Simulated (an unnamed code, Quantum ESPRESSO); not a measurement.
**CaS (Oldhamite): band edges in two programs**

How far can the band-edge numbers of CaS (Oldhamite) be trusted? Compute them twice, with different programs.

Program: Quantum ESPRESSO 7.5 and the unnamed code. Level of theory: DFT PBE, scalar-relativistic, plane waves, GBRV ultrasoft pseudopotentials, in the first sound run; inputs show where later runs differ. Results are calculated unless marked as measured.

The database entry behind the starting cell differs from later determinations by our own check (0.1 to 0.3 % short, probably kX units), so it need not match the best structure at ambient conditions.

### 1. The starting structure

It takes space group Fm-3m (No. 225, cubic). Conventional cell: a = 5.686 Å, b = 5.686 Å, c = 5.686 Å, α = 90.00°, β = 90.00°, γ = 90.00°. Ca has 6 S at 2.84 Å nearest. S has 6 Ca at 2.84 Å nearest. Farther neighbours and most contacts between anions are not listed.

### 2. Ground state, Quantum ESPRESSO

The self-consistent density of the unstrained cell, on which its band runs build.

File scf.in:

```
&CONTROL
  calculation = 'scf'
  prefix      = 'x'
  outdir      = './tmp'
  pseudo_dir  = './pseudo'
  tprnfor     = .true.
  tstress     = .true.
/
&SYSTEM
  ibrav       = 0
  nat         = 2
  ntyp        = 2
  ecutwfc     = 40.0
  ecutrho     = 240.0
  occupations = 'fixed'
  nbnd        = 10
/
&ELECTRONS
  conv_thr         = 1.0d-12
  mixing_beta      = 0.7
  electron_maxstep = 100
/
ATOMIC_SPECIES
 Ca     40.0780  Ca.upf
 S      32.0600  S.upf
CELL_PARAMETERS angstrom
     0.000000000    2.843000000    2.843000000
     2.843000000    0.000000000    2.843000000
     2.843000000    2.843000000    0.000000000
ATOMIC_POSITIONS crystal
 Ca     0.000000000   0.000000000   0.000000000
 S      0.500000000   0.500000000   0.500000000
K_POINTS automatic
 8 8 8 0 0 0
```

The run is started by

```bash
OMP_NUM_THREADS=1 mpirun -n 4 pw.x -nk 4 -in scf.in > scf.out
```

The log of the run:

```text
Program PWSCF v.7.5

     This program is part of the open-source Quantum ESPRESSO suite
     for quantum simulation of materials; please cite
         "P. Giannozzi et al., J. Phys.:Condens. Matter 21 395502 (2009);
         "P. Giannozzi et al., J. Phys.:Condens. Matter 29 465901 (2017);
         "P. Giannozzi et al., J. Chem. Phys. 152 154105 (2020);
     in publications or presentations arising from this work. More details at

     Message from routine setup:
     using ibrav=0 with symmetry is DISCOURAGED, use correct ibrav instead

     G-vector sticks info
     --------------------
     sticks:   dense  smooth     PW     G-vecs:    dense   smooth      PW
     Sum         955     649    199                19579    10657    1837

     Using Slab Decomposition

     bravais-lattice index     =            0
     lattice parameter (alat)  =       7.5979  a.u.
     unit-cell volume          =     310.1396 (a.u.)^3
     number of atoms/cell      =            2
     number of atomic types    =            2
     number of electrons       =        16.00
     number of Kohn-Sham states=           10
     kinetic-energy cutoff     =      40.0000  Ry
     charge density cutoff     =     240.0000  Ry
     scf convergence threshold =      1.0E-12
     mixing beta               =       0.7000
     number of iterations used =            8  plain     mixing
     Exchange-correlation=  SLA  PW   PBX  PBC
                           (   1   4   3   4   0   0   0)

     celldm(1)=   7.597850  celldm(2)=   0.000000  celldm(3)=   0.000000
     celldm(4)=   0.000000  celldm(5)=   0.000000  celldm(6)=   0.000000

     crystal axes: (cart. coord. in units of alat)
               a(1) = (   0.000000   0.707107   0.707107 )
               a(2) = (   0.707107   0.000000   0.707107 )
               a(3) = (   0.707107   0.707107   0.000000 )

     reciprocal axes: (cart. coord. in units 2 pi/alat)
               b(1) = ( -0.707107  0.707107  0.707107 )
               b(2) = (  0.707107 -0.707107  0.707107 )
               b(3) = (  0.707107  0.707107 -0.707107 )

     PseudoPot. # 1 for Ca read from file:
     ./pseudo/Ca.upf
     Pseudo is Ultrasoft + core correction, Zval = 10.0
     Using radial grid of  845 points,  6 beta functions with:
                l(1) =   0
                l(2) =   0
                l(3) =   1
                l(4) =   1
                l(5) =   2
                l(6) =   2
     Q(r) pseudized with  8 coefficients,  rinner =    1.500   1.500   1.500
                                                       1.500   1.500

     PseudoPot. # 2 for S  read from file:
     ./pseudo/S.upf
     Pseudo is Ultrasoft + core correction, Zval =  6.0
     Using radial grid of  907 points,  6 beta functions with:
                l(1) =   0
                l(2) =   0
                l(3) =   1
                l(4) =   1
                l(5) =   2
                l(6) =   2
     Q(r) pseudized with  8 coefficients,  rinner =    1.300   1.300   1.300
                                                       1.300   1.300

     atomic species   valence    mass     pseudopotential
     Ca               10.00    40.07800     Ca( 1.00)
     S                 6.00    32.06000     S ( 1.00)

     48 Sym. Ops., with inversion, found

   Cartesian axes

     site n.     atom                  positions (alat units)
         1        Ca     tau(   1) = (   0.0000000   0.0000000   0.0000000  )
         2        S      tau(   2) = (   0.7071068   0.7071068   0.7071068  )

     number of k points=    29
                       cart. coord. in units 2pi/alat
        k(    1) = (   0.0000000   0.0000000   0.0000000), wk =   0.0039062
        k(    2) = (   0.0883883   0.0883883  -0.0883883), wk =   0.0312500
        k(    3) = (   0.1767767   0.1767767  -0.1767767), wk =   0.0312500
        k(    4) = (   0.2651650   0.2651650  -0.2651650), wk =   0.0312500
        k(    5) = (  -0.3535534  -0.3535534   0.3535534), wk =   0.0156250
        k(    6) = (   0.1767767   0.0000000   0.0000000), wk =   0.0234375
        k(    7) = (   0.2651650   0.0883883  -0.0883883), wk =   0.0937500
        k(    8) = (   0.3535534   0.1767767  -0.1767767), wk =   0.0937500
        k(    9) = (  -0.2651650  -0.4419417   0.4419417), wk =   0.0937500
        k(   10) = (  -0.1767767  -0.3535534   0.3535534), wk =   0.0937500
        k(   11) = (  -0.0883883  -0.2651650   0.2651650), wk =   0.0937500
        k(   12) = (   0.0000000  -0.1767767   0.1767767), wk =   0.0468750
        k(   13) = (   0.3535534   0.0000000   0.0000000), wk =   0.0234375
        k(   14) = (   0.4419417   0.0883883  -0.0883883), wk =   0.0937500
        k(   15) = (  -0.1767767  -0.5303301   0.5303301), wk =   0.0937500
        k(   16) = (  -0.0883883  -0.4419417   0.4419417), wk =   0.0937500
[...]
k(   22) = (   0.3535534   0.1767767   0.0000000), wk =   0.0937500
        k(   23) = (  -0.2651650  -0.4419417   0.6187184), wk =   0.1875000
        k(   24) = (  -0.1767767  -0.3535534   0.5303301), wk =   0.0937500
        k(   25) = (  -0.1767767  -0.5303301   0.7071068), wk =   0.0937500
        k(   26) = (  -0.0883883  -0.4419417   0.6187184), wk =   0.1875000
        k(   27) = (   0.0000000  -0.3535534   0.5303301), wk =   0.0937500
        k(   28) = (  -0.7071068   0.1767767  -0.0000000), wk =   0.0468750
        k(   29) = (  -0.7071068   0.3535534   0.0000000), wk =   0.0234375

     Dense  grid:    19579 G-vectors     FFT dimensions: (  40,  40,  40)

     Smooth grid:    10657 G-vectors     FFT dimensions: (  32,  32,  32)

     Check: negative core charge=   -0.000001

     Initial potential from superposition of free atoms

     starting charge      15.9945, renormalised to      16.0000
     Starting wfcs are   14 randomized atomic wfcs

     per-process dynamical memory:    32.6 Mb

     Self-consistent Calculation

     iteration #  1     ecut=    40.00 Ry     beta= 0.70
     Davidson diagonalization with overlap
     ethr =  1.00E-02,  avg # of iterations =  2.3

     Threshold (ethr) on eigenvalues was too large:
     Diagonalizing with lowered threshold

     Davidson diagonalization with overlap
     ethr =  5.00E-04,  avg # of iterations =  1.5

     total energy              =     -99.31728198 Ry
     estimated scf accuracy    <       0.07545024 Ry

     iteration #  2     ecut=    40.00 Ry     beta= 0.70
     Davidson diagonalization with overlap
     ethr =  4.72E-04,  avg # of iterations =  2.9

     total energy              =     -99.33639377 Ry
     estimated scf accuracy    <       0.02562968 Ry

     iteration #  3     ecut=    40.00 Ry     beta= 0.70
[...]
iteration #  6     ecut=    40.00 Ry     beta= 0.70
     Davidson diagonalization with overlap
     ethr =  4.79E-09,  avg # of iterations =  5.7

     total energy              =     -99.34188590 Ry
     estimated scf accuracy    <       0.00000052 Ry

     iteration #  7     ecut=    40.00 Ry     beta= 0.70
     Davidson diagonalization with overlap
     ethr =  3.25E-09,  avg # of iterations =  3.8

     total energy              =     -99.34188591 Ry
     estimated scf accuracy    <       0.00000114 Ry

     iteration #  8     ecut=    40.00 Ry     beta= 0.70
     Davidson diagonalization with overlap
     ethr =  3.25E-09,  avg # of iterations =  2.8

     total energy              =     -99.34188615 Ry
     estimated scf accuracy    <          5.0E-10 Ry

     iteration #  9     ecut=    40.00 Ry     beta= 0.70
     Davidson diagonalization with overlap
     ethr =  3.11E-12,  avg # of iterations =  5.9

     total energy              =     -99.34188616 Ry
     estimated scf accuracy    <          6.2E-09 Ry

     iteration # 10     ecut=    40.00 Ry     beta= 0.70
     Davidson diagonalization with overlap
     ethr =  3.11E-12,  avg # of iterations =  3.7

     total energy              =     -99.34188616 Ry
     estimated scf accuracy    <          6.3E-10 Ry

     iteration # 11     ecut=    40.00 Ry     beta= 0.70
     Davidson diagonalization with overlap
     ethr =  3.11E-12,  avg # of iterations =  2.0

     total energy              =     -99.34188616 Ry
     estimated scf accuracy    <          1.1E-10 Ry

     iteration # 12     ecut=    40.00 Ry     beta= 0.70
     Davidson diagonalization with overlap
     ethr =  7.07E-13,  avg # of iterations =  2.6

     total energy              =     -99.34188616 Ry
     estimated scf accuracy    <          1.2E-11 Ry

     iteration # 13     ecut=    40.00 Ry     beta= 0.70
     Davidson diagonalization with overlap
     ethr =  1.00E-13,  avg # of iterations =  2.4

     total energy              =     -99.34188616 Ry
     estimated scf accuracy    <          3.4E-12 Ry

     iteration # 14     ecut=    40.00 Ry     beta= 0.70
     Davidson diagonalization with overlap
     ethr =  1.00E-13,  avg # of iterations =  1.0

     total energy              =     -99.34188616 Ry
     estimated scf accuracy    <          1.6E-12 Ry

     iteration # 15     ecut=    40.00 Ry     beta= 0.70
     Davidson diagonalization with overlap
     ethr =  1.00E-13,  avg # of iterations =  1.0

     End of self-consistent calculation

          k = 0.0000 0.0000 0.0000 (  1363 PWs)   bands (ev):

   -33.1253 -14.1007 -14.1007 -14.1007  -5.2568   6.0777   6.0777   6.0777
    10.2439  10.2610

          k = 0.0884 0.0884-0.0884 (  1327 PWs)   bands (ev):

   -33.1236 -14.1262 -14.1026 -14.1026  -5.1485   5.4169   5.8520   5.8520
    10.2422  10.4729

          k = 0.1768 0.1768-0.1768 (  1332 PWs)   bands (ev):

   -33.1195 -14.1868 -14.1073 -14.1073  -4.8735   4.2502   5.4076   5.4076
    10.3688  11.0538

          k = 0.2652 0.2652-0.2652 (  1329 PWs)   bands (ev):

   -33.1154 -14.2458 -14.1120 -14.1120  -4.5743   3.3256   5.0495   5.0495
    10.8021  11.8273

          k =-0.3536-0.3536 0.3536 (  1350 PWs)   bands (ev):

   -33.1137 -14.2699 -14.1139 -14.1139  -4.4412   2.9760   4.9179   4.9179
    11.3021  12.1568

          k = 0.1768 0.0000 0.0000 (  1323 PWs)   bands (ev):

   -33.1230 -14.1247 -14.1078 -14.1078  -5.1199   5.1810   5.8770   5.8770
     9.8824  10.6929

          k = 0.2652 0.0884-0.0884 (  1334 PWs)   bands (ev):

   -33.1197 -14.1682 -14.1149 -14.1117  -4.9201   4.4062   5.4745   5.5776
     9.8411  11.0970

          k = 0.3536 0.1768-0.1768 (  1327 PWs)   bands (ev):

   -33.1156 -14.2235 -14.1196 -14.1185  -4.6504   3.6278   5.0033   5.2046
    10.2261  11.8122

          k =-0.2652-0.4419 0.4419 (  1329 PWs)   bands (ev):

   -33.1131 -14.2563 -14.1264 -14.1192  -4.4698   3.1751   4.7819   4.9650
    10.9375  12.1329

          k =-0.1768-0.3536 0.3536 (  1323 PWs)   bands (ev):

   -33.1137 -14.2492 -14.1303 -14.1140  -4.5036   3.2607   4.8539   4.9485
    11.0577  11.8744

          k =-0.0884-0.2652 0.2652 (  1337 PWs)   bands (ev):

   -33.1170 -14.2069 -14.1269 -14.1069  -4.7274   3.8571   5.1608   5.1844
    10.5964  11.1423

          k = 0.0000-0.1768 0.1768 (  1321 PWs)   bands (ev):

   -33.1211 -14.1557 -14.1156 -14.1022  -4.9920   4.7153   5.5260   5.6344
    10.3867  10.6130

          k = 0.3536 0.0000 0.0000 (  1331 PWs)   bands (ev):

   -33.1176 -14.1742 -14.1252 -14.1252  -4.8440   4.1100   5.5437   5.5437
     9.1846  11.2914

          k = 0.4419 0.0884-0.0884 (  1317 PWs)   bands (ev):

   -33.1143 -14.2052 -14.1356 -14.1323  -4.6873   3.7951   5.1427   5.3277
     9.2452  11.9499

          k =-0.1768-0.5303 0.5303 (  1318 PWs)   bands (ev):

   -33.1119 -14.2272 -14.1526 -14.1319  -4.5371   3.6293   4.6084   5.0842
[...]
k =-0.0884-0.4419 0.4419 (  1324 PWs)   bands (ev):

   -33.1116 -14.2278 -14.1663 -14.1244  -4.4838   3.5644   4.4389   4.9490
[...]
k = 0.0000-0.3536 0.3536 (  1320 PWs)   bands (ev):

[...]
k = 0.5303-0.0000 0.0000 (  1323 PWs)   bands (ev):

[...]
k =-0.0884-0.6187 0.6187 (  1321 PWs)   bands (ev):

[...]
k = 0.0000-0.5303 0.5303 (  1306 PWs)   bands (ev):

[...]
k =-0.7071 0.0000 0.0000 (  1298 PWs)   bands (ev):

[...]
k = 0.3536 0.1768 0.0000 (  1330 PWs)   bands (ev):

   -33.1165 -14.1963 -14.1343 -14.1150  -4.7418   3.9263   5.2253   5.2304
     9.8844  11.3916

          k =-0.2652-0.4419 0.6187 (  1324 PWs)   bands (ev):

   -33.1132 -14.2258 -14.1476 -14.1224  -4.5559   3.5726   4.7673   4.9973
    10.3943  11.9483

          k =-0.1768-0.3536 0.5303 (  1324 PWs)   bands (ev):

   -33.1118 -14.2386 -14.1508 -14.1271  -4.4764   3.4408   4.5775   4.9080
    11.0660  11.3896

          k =-0.1768-0.5303 0.7071 (  1330 PWs)   bands (ev):

   -33.1119 -14.2144 -14.1531 -14.1397  -4.5961   3.7629   4.9626   5.0079
     9.4105  11.8003

          k =-0.0884-0.4419 0.6187 (  1318 PWs)   bands (ev):

   -33.1105 -14.2104 -14.1740 -14.1436  -4.5192   3.9036   4.4205   4.8672
    10.1428  11.7842

          k = 0.0000-0.3536 0.5303 (  1330 PWs)   bands (ev):

   -33.1111 -14.2111 -14.1782 -14.1341  -4.5017   3.7888   4.3990   4.8496
    11.0318  11.1612

          k =-0.7071 0.1768-0.0000 (  1312 PWs)   bands (ev):

   -33.1100 -14.2138 -14.1609 -14.1550  -4.5713   3.9157   4.8711   4.8763
     9.2387  11.9118

          k =-0.7071 0.3536 0.0000 (  1316 PWs)   bands (ev):

   -33.1100 -14.1873 -14.1873 -14.1601  -4.5122   4.2908   4.2908   4.5243
    10.9090  10.9090

     highest occupied, lowest unoccupied level (ev):     6.0777    8.4324

!    total energy              =     -99.34188616 Ry
     estimated scf accuracy    <          5.3E-14 Ry

     The total energy is the sum of the following terms:
     one-electron contribution =     -27.57872244 Ry
     hartree contribution      =      18.91402177 Ry
     xc contribution           =     -20.47612455 Ry
     ewald contribution        =     -70.20106094 Ry

     convergence has been achieved in  15 iterations

     Forces acting on atoms (cartesian axes, Ry/au):

     atom    1 type  1   force =     0.00000000    0.00000000   -0.00000000
     atom    2 type  2   force =     0.00000000   -0.00000000   -0.00000000

     Total force =     0.000000     Total SCF correction =     0.000000

     Computing stress (Cartesian axis) and pressure

          total   stress  (Ry/bohr**3)                   (kbar)     P=        7.43
   0.00005053  -0.00000000  -0.00000000            7.43       -0.00       -0.00
  -0.00000000   0.00005053  -0.00000000           -0.00        7.43       -0.00
  -0.00000000  -0.00000000   0.00005053           -0.00       -0.00        7.43

     Writing all to output data dir ./tmp/x.save/ :
     XML data file, charge density, pseudopotentials, collected wavefunctions

   JOB DONE.
```

It took 3.9 s on 4 MPI ranks of Arm Neoverse V2, shared host; peak memory 0.08 GiB.

Numbers from this step:

- free energy: -1351.6152 eV
- energy per atom: -675.8076 eV
- volume per atom: 22.98 Å³
- pressure: 0.743 GPa
- gap on the ground-state mesh: 2.355 eV

At this level the gap is 2.35 eV on the k-mesh of the self-consistent run, which can miss the band edges.

[end of part 1 of 4]

[Launcher and loader lines and one remark on files are left out of these logs.]

[Logs are printed without paths, hosts, clocks, repeated set-up lines and the standing remarks that a program may print on its own settings, such as how far it seeks lower states.]

[Hosts, paths, dates, database ids (printed as entryN), source tags and the programs' standing remarks are cut or masked in the printed files.]
